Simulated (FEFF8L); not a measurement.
# Thermal damping of the first-shell Br K-edge EXAFS in KBr from the correlated Debye model

## Problem

Potassium bromide has the rocksalt structure, with six K neighbours around each Br. In a room-temperature scan above the Br K edge, thermal motion smears the Br–K distance and damps the oscillations at large photoelectron wavenumber $k$. Whoever plans the scan needs to know where the first-shell signal runs out.

The data below are those of a computed spectrum. Starting structures of one or more of the runs came from the Crystallography Open Database. The Debye temperature is an assumed value. Index $a$ denotes Br and $b$ denotes K; u without an index is the atomic mass unit.

| quantity | symbol | value | unit | origin |
| --- | --- | --- | --- | --- |
| distance to the first shell (6 K atoms) | $R$ | 3.3 | Å | from the cell |
| distance to the next shell among the single-scattering paths kept | $R_2$ | 4.667 | Å | from the cell |
| mass of Br | $M_a$ | 79.9 | u | tabulated atomic mass (pymatgen's element data) |
| mass of K | $M_b$ | 39.1 | u | tabulated atomic mass (pymatgen's element data) |
| temperature | $T$ | 300 | K | setting of the run |
| Debye temperature, an assumed value | $\theta_D$ | 220 | K | setting of the run |
| radius that the program uses for the Debye wavenumber (mean Norman radius of the atoms, which needn't equal the radius of the cell's volume an atom) | $r_s$ | 1.99 | Å | from the cell given to the run |
| upper end of the k range | $k_{\max}$ | 16 | 1/Å | setting of the run |

Constants: $u$ = 1.6605×10⁻²⁷ kg; $\hbar$ = 1.0546×10⁻³⁴ J s; $k_B$ = 1.3806×10⁻²³ J/K.

1. Derive the mean-square fluctuation $\sigma^2$ of the Br–K distance for a Debye crystal at temperatures comparable with $\theta_D$.
2. Evaluate it. What fraction of the uncorrelated value does correlated motion remove?
3. How far in $k$ does the first shell survive, and can it be separated from the next?
4. How far can the result be trusted for real KBr?

## Solution

### From a fluctuating distance to a damping factor

For single scattering from $N$ equal neighbours,

$$\chi(k)\propto \frac{N f(k)}{kR^2}\,e^{-2R/\lambda}\,e^{-2k^2\sigma^2}\sin(2kR+\varphi(k)).$$

The thermal factor comes from averaging the phase. To first order in the displacements, the distance changes by $\delta=(\mathbf u_b-\mathbf u_a)\cdot\hat{\mathbf R}$. In a harmonic crystal $\delta$ is Gaussian, so $\langle e^{2ik\delta}\rangle=e^{-2k^2\langle\delta^2\rangle}$. With $u_i$ the component along the bond,

$$\sigma^2=\langle\delta^2\rangle=\langle u_a^2\rangle+\langle u_b^2\rangle-2\langle u_au_b\rangle .$$

Diffraction measures the first two terms; EXAFS also feels the third.

### Displacements in the Debye model

Let each of the $N_{\rm at}$ atoms move in plane waves with amplitude proportional to $M_i^{-1/2}$, and let the three polarisations share one frequency $\omega=cq$, proportional to the phonon wavenumber $q$. The squared projections of the polarisations on the bond then add to one, and

$$\langle u_iu_j\rangle=\frac{1}{N_{\rm at}}\sum_{\mathbf q}\frac{\hbar}{2\sqrt{M_iM_j}\,\omega}\coth\frac{\hbar\omega}{2k_BT}\,\cos(\mathbf q\cdot\mathbf R_{ij}).$$

The sum runs over a sphere of radius $k_D$ that holds $N_{\rm at}$ wavevectors. For a volume $4\pi r_s^3/3$ per atom this gives $k_D=(9\pi/2)^{1/3}/r_s$. The average over directions turns the cosine into $\sin(qR_{ij})/(qR_{ij})$. With $w=q/k_D$, $\hbar ck_D=k_B\theta_D$ and $x=k_DR_{ij}$,

$$\langle u_iu_j\rangle=\frac{3\hbar^2}{2k_B\theta_D\sqrt{M_iM_j}}\int_0^1 w\coth\frac{w\theta_D}{2T}\,\frac{\sin wx}{wx}\,dw .$$

Now expand $\coth y\approx 1/y+y/3$, so that $w\coth(w\theta_D/2T)\approx 2T/\theta_D+w^2\theta_D/6T$. For the self terms, $x=0$ and

$$I_0=\frac{2T}{\theta_D}+\frac{\theta_D}{18T}.$$

For the cross term, the first part gives the sine integral $\mathrm{Si}(x)=\int_0^x(\sin t/t)\,dt$, and the second is integrated by parts:

$$I_1=\frac{2T}{\theta_D}\frac{\mathrm{Si}(x)}{x}+\frac{\theta_D}{6T}\,\frac{\sin x-x\cos x}{x^3}.$$

### The uncorrelated part

With masses in u, and $10^{20}$ converting m² to Å², the prefactor is

$$A=\frac{3\hbar^2}{2k_B\theta_D\,\mathrm u}=\frac{3(1.0546\times10^{-34})^2}{2(1.3806\times10^{-23})(220)(1.6605\times10^{-27})}\times10^{20}=0.3308\ \text{Å}^2\,\mathrm u .$$

The self integral is

$$I_0=\frac{2\times300}{220}+\frac{220}{18\times300}=2.727+0.04074=2.768 .$$

The quantum correction is small: the motion is nearly classical. Hence

$$\langle u_a^2\rangle+\langle u_b^2\rangle=AI_0\left(\frac1{M_a}+\frac1{M_b}\right)=0.3308\times2.768\left(\frac1{79.90}+\frac1{39.10}\right)=0.0349\ \text{Å}^2 .$$

### The correlated part

$$x=\frac{(9\pi/2)^{1/3}}{1.990}\times3.300=4.010 .$$

Simpson's rule with eight equal intervals from 0 to $x$, the integrand being 1 at $t=0$, gives $\mathrm{Si}(x)=1.756$. With angles in radians,

$$I_1=2.727\times\frac{1.756}{4.010}+\frac{220}{6\times300}\times\frac{1.827}{4.010^3}=1.198,$$

$$2\langle u_au_b\rangle=\frac{2AI_1}{\sqrt{M_aM_b}}=\frac{2\times0.3308\times1.198}{\sqrt{79.90\times39.10}}=0.0142\ \text{Å}^2 .$$

The difference is

$$\sigma^2=0.0349-0.0142=0.0207\ \text{Å}^2 .$$

Correlated motion removes about 41 % of the uncorrelated sum.

### Reach in k and separation of shells

The amplitude factor falls to $1/e$ at

$$k_{1/e}=\frac1{\sqrt{2\sigma^2}}=\frac1{\sqrt{2\times0.0207}}=4.91\ \text{Å}^{-1}.$$

At twice this wavenumber, near 10 Å⁻¹, it is $e^{-4}$, about 2 %. At the end of the range it is

$$e^{-2k_{\max}^2\sigma^2}=e^{-2\times16.00^2\times0.0207}=2.5\times10^{-5}.$$

The first shell is therefore practically gone beyond about 10 Å⁻¹, and the last third of the scan carries almost none of it.

Two shells can be told apart when their phase difference $2k\,\Delta R$ changes by at least $\pi$ over the range $\Delta k$. For a range starting at zero,

$$\delta R=\frac{\pi}{2k_{\max}}=\frac{\pi}{2\times16.00}=0.098\ \text{Å}.$$

This is a nominal figure, since damping shortens the useful range. Even a range of only 5 Å⁻¹ would resolve about 0.3 Å, whereas the next shell lies $4.667-3.300=1.367$ Å farther out. The two are well separated.

| step | symbol | value | unit |
| --- | --- | --- | --- |
| prefactor 3ħ²/(2k_Bθ u) | $A$ | 0.3308 | Å² u |
| self integral | $I_0$ | 2.768 | – |
| sum of the two uncorrelated terms | $\langle u_a^2\rangle + \langle u_b^2\rangle$ | 0.0349 | Å² |
| Debye wavenumber times distance | $x$ | 4.010 | – |
| sine integral at x | $\mathrm{Si}(x)$ | 1.756 | – |
| cross integral, with its first quantum correction | $I_1$ | 1.198 | – |
| correlation term | $2\langle u_au_b\rangle$ | 0.0142 | Å² |
| mean-square relative displacement | $\sigma^2$ | 0.0207 | Å² |
| wavenumber at which the damping reaches 1/e | $k_{1/e}$ | 4.91 | 1/Å |
| damping at the end of the range | $e^{-2k_{\max}^2\sigma^2}$ | 2.5×10⁻⁵ | – |
| resolution if the range began at zero | $\delta R$ | 0.098 | Å |

| quantity | this estimate | held against | unit | estimate less reference |
| --- | --- | --- | --- | --- |
| σ², against the program's numerical integration of the correlated Debye model | 0.0207 | 0.0209 (a) | Å² | −2.0×10⁻⁴ (−1.0 %) |
| uncorrelated sum, against the same | 0.0349 | 0.0209 (a) | Å² | +0.0140 (+67 %) |
| distance, against the position of the peak in the Fourier transform of the computed k²χ(k), uncorrected for phase | 3.300 | 2.84 (a) | Å | +0.460 |

(a) Full calculation: FEFF8L 8.5L, real-space Green's function EXAFS, muffin-tin potentials, multiple-scattering path expansion.

### What the comparison shows

The reference $\sigma^2$ is a numerical integration of the same Debye model with the same assumed $\theta_D$, so it tests the evaluation and not the crystal. The estimate is 1.0 % low. The truncated series is not the cause: the next term, $-y^3/45$, changes $I_0$ by only about $-2\times10^{-4}$. A small part is rounding of the two printed $\sigma^2$ values. The rest comes from the radius: the full calculation corresponds to a mean radius slightly smaller than the listed $r_s$, by somewhat less than 1 %, which raises $k_D$ and weakens the correlation a little. Leaving out correlation gives a value 67 % too high and would shorten the predicted reach in $k$ by about a quarter.

The Fourier peak at 2.84 Å does not contradict the crystal distance. If $\varphi(k)$ falls roughly as $-2sk$, the sine contains $2k(R-s)$ and the peak moves inward by $s$. The shift of 0.460 Å corresponds to a phase slope of about −0.9 rad per Å⁻¹.

### How far to trust it for KBr

The largest doubt is $\theta_D$. In the nearly classical regime $\sigma^2\propto T/\theta_D^2$, so $k_{1/e}\propto\theta_D$. The value used here is assumed, not derived from the crystal. If the true one were lower by a fifth, $\sigma^2$ would rise by rather more than half and $k_{1/e}$ would fall by a fifth.

A second fault lies in the masses. Classical displacements in a harmonic crystal depend on force constants, not on masses, yet a single $\theta_D$ gives K about twice the mean-square displacement of Br. Putting the mean mass on both atoms would lower $\sigma^2$ by roughly 15 %, which suggests the order of this error.

The next calculation should take the phonons of KBr from computed force constants, with the long-range forces between the ions, and project the relative Br–K motion on the bond. It would remove both faults. Until then, the reach of about 10 Å⁻¹ holds for the assumed $\theta_D$ and should be scaled in proportion if a better value is at hand.

The run (FEFF8L, EXAFS paths, KBr, core hole full) took 5.9 s on 1 thread of Arm Neoverse N1, shared host.
